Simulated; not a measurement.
In doubt: masses and optical values from hybrid runs of this build are listed as unsure, which bears on the screening that GW takes from such a start.

Rows from a G0W0 calculation on Cs2SnI6 (Fm-3m) (G0W0 on PBE0, plane waves, PAW; 2×2×2 mesh, 1029 empty bands, screening to 110 eV), in eV. Spin-orbit coupling is left out.

```csv
row,k,band,start,Σx,Σc at the solution,Vxc
A,Γ,v1,3.624,-17.865,1.580,-15.904
B,Γ,c2,9.384,-7.415,-3.527,-11.003
C,Γ,c1,5.234,-10.028,-2.700,-12.788
```

Question: Give the quasiparticle energies and the shift of each level.

The quasiparticle equation reads E = start + Σx + Σc(E) − Vxc.

```csv
row,E (eV),shift (eV)
A,3.244,−0.380
B,9.445,+0.061
C,5.294,+0.060
```

Limits: not at the basis limit; no spin-orbit coupling; coarse k mesh.

Cost of the run (G0W0, PBE0, Cs2SnI6, 9 atoms, k-mesh 2×2×2, cutoff 420 eV, 1029 empty bands, screening cutoff 110 eV, contour deformation): 69 s of wall time on 1 × NVIDIA H100 80GB HBM3 (shared by up to 3 runs) with 3 threads of AMD EPYC 7R13 (Zen 3), shared host.

[Paths, hosts, dates, memory and timing lines, banners, echoed tables and standing remarks are left out of the program output.]

[Logs are printed without paths, hosts, clocks, repeated set-up lines and the standing remarks that a program may print on its own settings, such as how far it seeks lower states.]

[Runs of the session that timed out or met a known fault of the program may be left out.]

[Cells called generated may have been cut or substituted from an entry of the Crystallography Open Database or the Materials Project.]

[Hosts, paths, dates, database ids (printed as entryN), source tags and the programs' standing remarks are cut or masked in the printed files.]
